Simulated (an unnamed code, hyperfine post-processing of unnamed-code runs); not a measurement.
# Hyperfine shifts in LiNiPO4 from spin-polarised DFT, part 2 of 2

How far does Ni shift the 7Li, 31P and 17O resonances of LiNiPO4 at 320 K?

DFT, PBEsol+U, plane-wave PAW, default files, collinear spin, scalar-relativistic.

So far. Step 2 (All moments parallel): Spin density in the ab plane at fractional z = 0.000, with atoms of Ni and P and O within 0.2 Å of it.

### 3. Reversing single moments

Above the ordering point the moments are not free: their couplings set the Weiss constant, which scales every shift. Reversing one ion measures these couplings, and shows at once how much of each shift that ion sends.

input.yaml reads:

```yaml
crystal:
  lattice:
    - [4.732146001, 0.0, 0.0]
    - [0.0, 10.1438100011, 0.0]
    - [-0.0002824459, 0.0, 5.9266719964]
  atoms:
    - { symbol: Ni, position: [0.2640664018, 0.4747403314, 0.9998001431], spin: -1.7 }
    - { symbol: Ni, position: [0.7359335982, 0.9747403314, 0.0001998569], spin: 1.7 }
    - { symbol: Ni, position: [0.2359290585, 0.0252547618, 0.499790085], spin: 1.7 }
    - { symbol: Ni, position: [0.7640709415, 0.5252547618, 0.500209915], spin: 1.7 }
    - { symbol: P, position: [0.1710246089, 0.1547524437, 0.9997974388] }
    - { symbol: P, position: [0.3289736207, 0.34524369, 0.4998167983] }
    - { symbol: P, position: [0.8289753911, 0.6547524437, 0.0002025612] }
    - { symbol: P, position: [0.6710263793, 0.84524369, 0.5001832017] }
    - { symbol: O, position: [0.4469635928, 0.2023462211, 0.4999940069] }
    - { symbol: O, position: [0.0530346252, 0.297648289, 0.9999746328] }
    - { symbol: O, position: [0.5530364072, 0.7023462211, 0.5000059931] }
    - { symbol: O, position: [0.9469653748, 0.797648289, 2.53672e-05] }
    - { symbol: O, position: [0.4953137596, 0.1492918778, 0.9998354059] }
    - { symbol: O, position: [0.0046813229, 0.3507035704, 0.4998499495] }
    - { symbol: O, position: [0.5046862404, 0.6492918778, 0.0001645941] }
    - { symbol: O, position: [0.9953186771, 0.8507035704, 0.5001500505] }
    - { symbol: O, position: [0.0292558916, 0.0834643325, 0.2068157327] }
    - { symbol: O, position: [0.4707483407, 0.4165315838, 0.7068447128] }
    - { symbol: O, position: [0.9707441084, 0.5834643325, 0.7931842673] }
    - { symbol: O, position: [0.5292516593, 0.9165315838, 0.2931552872] }
    - { symbol: O, position: [0.0290670533, 0.0835864929, 0.7927794573] }
    - { symbol: O, position: [0.4709266916, 0.4164085802, 0.2928036073] }
    - { symbol: O, position: [0.9709329467, 0.5835864929, 0.2072205427] }
    - { symbol: O, position: [0.5290733084, 0.9164085802, 0.7071963927] }
    - { symbol: Li, position: [0.7493608889, 0.2495569195, 0.7500296378] }
    - { symbol: Li, position: [0.7506303022, 0.250435906, 0.2500258741] }
    - { symbol: Li, position: [0.2506391111, 0.7495569195, 0.2499703622] }
    - { symbol: Li, position: [0.2493696978, 0.750435906, 0.7499741259] }
magnetization:
  spin_polarized: true
kpoints:
  mp_grid: { grid: [5, 3, 4] }
scf:
  lower_state_search: "off"
  occupations: { method: fermi_dirac, width: 0.02 }
hamiltonian:
  xc: pbesol
  hubbard: [{ species: Ni, l: d, u_eff: 5 }]
output:
  efg:
    contact_densities: true
    quadrupole_moments_barn: { Ni: 0.162, O: -0.02558, Li: -0.0401 }
  forces: false
```

Launch:

```sh
dft run input.yaml --threads 8 --pin off --max-ram 16384MiB --backend cpu --events-out ev --progress --plain --runs-dir out
```

The program printed:

```text
[a pick of lines, long numbers rounded; other set-up, energy and force rows are left out]
[...]
atom   1  Ni V_zz =    +1.696443   η = 0.5789   by run symmetry: allowed   C_q = +6.6452 MHz
[...]
atom   2  Ni V_zz =    +1.733656   η = 0.5416   by run symmetry: allowed   C_q = +6.7910 MHz
[...]
atom   3  Ni V_zz =    +1.795095   η = 0.5196   by run symmetry: allowed   C_q = +7.0316 MHz
[...]
atom   4  Ni V_zz =    +1.635673   η = 0.5989   by run symmetry: allowed   C_q = +6.4072 MHz
[...]
atom   5  P  V_zz =    -1.322615   η = 0.5867   by run symmetry: allowed
[...]
atom   6  P  V_zz =    -1.314403   η = 0.5583   by run symmetry: allowed
[...]
atom   7  P  V_zz =    -1.303496   η = 0.5694   by run symmetry: allowed
[...]
atom   8  P  V_zz =    -1.305983   η = 0.6033   by run symmetry: allowed
[...]
atom   9  O  V_zz =    +8.839496   η = 0.4452   by run symmetry: allowed   C_q = -5.4674 MHz
[...]
atom  14  O  V_zz =    +8.891777   η = 0.3748   by run symmetry: allowed   C_q = -5.4998 MHz
[...]
atom  15  O  V_zz =    +8.890410   η = 0.3753   by run symmetry: allowed   C_q = -5.4989 MHz
[...]
atom  16  O  V_zz =    +8.894613   η = 0.3767   by run symmetry: allowed   C_q = -5.5015 MHz
[...]
atom  21  O  V_zz =    +8.025305   η = 0.7321   by run symmetry: allowed   C_q = -4.9638 MHz
[...]
atom  22  O  V_zz =    +7.935612   η = 0.7719   by run symmetry: allowed   C_q = -4.9083 MHz
[...]
atom  23  O  V_zz =    +7.934933   η = 0.7720   by run symmetry: allowed   C_q = -4.9079 MHz
[...]
atom  24  O  V_zz =    +8.024200   η = 0.7324   by run symmetry: allowed   C_q = -4.9631 MHz
[...]
atom  25  Li V_zz =    -0.067732   η = 0.1574   by run symmetry: allowed   C_q = +0.0657 MHz
[...]
atom  26  Li V_zz =    -0.067680   η = 0.1585   by run symmetry: allowed   C_q = +0.0656 MHz
[...]
atom  27  Li V_zz =    -0.067825   η = 0.1560   by run symmetry: allowed   C_q = +0.0658 MHz
[...]
atom  28  Li V_zz =    -0.067773   η = 0.1568   by run symmetry: allowed   C_q = +0.0657 MHz
[...]
Occupation matrices written to <dir>
```

It took 2 min on 8 threads of Arm Neoverse V1, shared host; peak memory 3.1 GiB.

The parallel state has -35974.3969 eV at zero smearing. Each flip reverses one ion with all its periodic images. It gives an energy and, by half the change of the contact field, the share of that set of ions in each shift at 320 K (ppm; atoms of one site can get unlike shares):

```tsv
atom reversed	energy (eV)	change (meV)	Li	P	O(1)	O(2)	O(3)
Ni1	-35974.4207	-23.8	-13 / -12 / -11	-23 / 90 / 1080 / 1550	123 / 174 / 239 / 10300	-3.3 / 21 / 81 / 9210	11 to 9990, 7 values
```

In mean-field theory Θ = ΔE (S + 1) / (6 S k_B): Θ = -92 K. Couplings between an ion and its own images are missing, but in this cell they lie beyond the nearest magnetic neighbours. Θ = 0 is used for the shifts.

### 4. The ladder of functionals

Spin transfer to the ligands hangs on how far the functional delocalises the open shell, so other levels show how much the fields depend on it.

Contact fields (T) with all moments parallel; times on 8 threads of Arm Neoverse V1, shared host. Each level takes the cutoff that its files ask for.

```tsv
level	moment (μB)	time	Li	P	O(1)	O(2)	O(3)
PBEsol +U Ni 5 eV	8.00	78 s	-0.0174	0.965	3.88	3.33	6.23
r2SCAN	8.00	1.9 min	-0.0319	0.889	4.67	3.97	7.57
PBEsol	8.00	57 s	-0.0284	1.06	4.76	4.07	7.73
```

### 5. From fields to shifts

The shift is δ = B · g μB (S + 1) / (3 k_B (T − Θ)) with g = 2; at 320 K and Θ = 0 K one tesla gives 2799 ppm. The anisotropy is a sum over point dipoles on the Ni ions, scaled alike; on atoms bound to Ni, spin in their own p shell adds an anisotropy that this leaves out.

```tsv
site	nucleus	δ_iso (ppm)	with the calculated Θ	reduced anisotropy (ppm)	asymmetry
Li	7Li	-49	-38	448	0.14
P	31P	2700	2100	271	0.11
O(1)	17O	10800	8430	1210	0.03
O(2)	17O	9310	7230	1010	0.10
O(3)	17O	17400	13500	1430	0.27
```

The reduced anisotropy is δ_zz − δ_iso, with zz the principal value farthest from δ_iso. The Weiss constant adds its own doubt: exchange couplings from semilocal functionals with a U can miss even their sign, and a Θ lower by 100 K would lower every shift by 24 %.

### 6. Outcome

| Quantity | Value |
| --- | --- |
| spin of Ni | 1.00 |
| Weiss constant, mean field (rough, not used) | -92 K |
| 7Li contact shift at 320 K, Θ = 0 K | -49 ppm |
| 31P contact shift at 320 K, Θ = 0 K | 2700 ppm |
| 17O contact shift at 320 K, Θ = 0 K | 10800, 9310, 17400 ppm |

**Reading.** At 320 K the Ni moments shift 7Li on Li by -49 ppm, 31P on P by 2700 ppm, 17O on O(1) by 10800 ppm, 17O on O(2) by 9310 ppm and 17O on O(3) by 17400 ppm, scaled with a pure Curie law. No measured Weiss constant is at hand, and the one from single flips is too rough to scale with, so the shifts are given for a pure Curie law; each 30 K of Θ would move them by about 9 %. The calculated Θ of -92 K would multiply them by 0.78. Over the levels shown that keep the moment, the field at Li runs from -0.0319 T (r2SCAN) to -0.0174 T (PBEsol +U Ni 5 eV). 1 further run of this session (trial settings, or flips that did not finish) is not shown. The shift of Li is negative: the spin density at the nucleus is opposite to the Ni moments, the mark of spin polarisation outweighing delocalisation. All this holds only well above the ordering temperature and the strongest exchange, neither of which is computed. The orbital (chemical) shift and the pseudocontact shift from g anisotropy are not included. g = 2 is used; Ni²⁺ has g near 2.2, which would raise the shifts by about a tenth. For anions bound to the magnetic ion the point-dipole anisotropy lacks the spin in their own p orbitals, and their lines are broad and relax fast. The dipole sum is for a spherical crystallite; bulk susceptibility, which broadens real lines, and quadrupolar couplings are left out.

[Logs are printed without paths, hosts, clocks, repeated set-up lines and the standing remarks that a program may print on its own settings, such as how far it seeks lower states.]

[Hosts, paths, dates, database ids (printed as entryN), source tags and the programs' standing remarks are cut or masked in the printed files.]
